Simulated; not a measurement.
Planning a run of the program on KNbO3 (P4mm). The input:

```yaml
crystal:
  lattice:
    - [3.996, 0.0, 0.0]
    - [0.0, 3.996, 0.0]
    - [0.0, 0.0, 4.063]
  atoms:
    - { symbol: K, position: [0.0, 0.0, 0.018] }
    - { symbol: Nb, position: [0.5, 0.5, 0.5] }
    - { symbol: O, position: [0.5, 0.5, 0.044] }
    - { symbol: O, position: [0.5, 0.0, 0.54] }
    - { symbol: O, position: [0.0, 0.5, 0.54] }
kpoints:
  mp_grid: { grid: [4, 4, 4] }
hamiltonian:
  xc: lda
  pseudopotentials: { kind: paw, source: dft }
scf:
  occupations: { method: fixed }
gw:
  n_empty_bands: 761
  ecut_chi: 299.0
  qp_bands: [v2, c2]
  qp_kpoints: band_edges
  screening: { model: contour_deformation }
```

```sh
dft run input.yaml --threads 2 --pin off --max-ram 92160MiB --backend cuda --events-out ev --progress --plain --runs-dir out --devices 1 --max-vram 13GiB  # rebuilt from the run's record
```

Q: Estimate wall time and host memory on 1 × NVIDIA H100 80GB HBM3 (shared by 6 runs) with 2 threads of AMD EPYC 7R13 (Zen 3), shared host.

It took 43 s; on shared hardware allow 21 s to 86 s. Peak host memory was 4.0 GiB. The sizes that set the cost: 4173 plane waves a state, 18 irreducible k points, 781 bands summed, 747 plane waves in the screening and 9 SCF cycles.

The screening grows as filled bands × empty bands × pairs of k points, times the square of the screening basis for the matrix.

[Paths, hosts, dates, memory and timing lines, banners, echoed tables and standing remarks are left out of the program output.]

[Logs are printed without paths, hosts, clocks, repeated set-up lines and the standing remarks that a program may print on its own settings, such as how far it seeks lower states.]

[Runs of the session that timed out or met a known fault of the program may be left out.]

[Cells called generated may have been cut or substituted from an entry of the Crystallography Open Database or the Materials Project.]

[Hosts, paths, dates, database ids (printed as entryN), source tags and the programs' standing remarks are cut or masked in the printed files.]
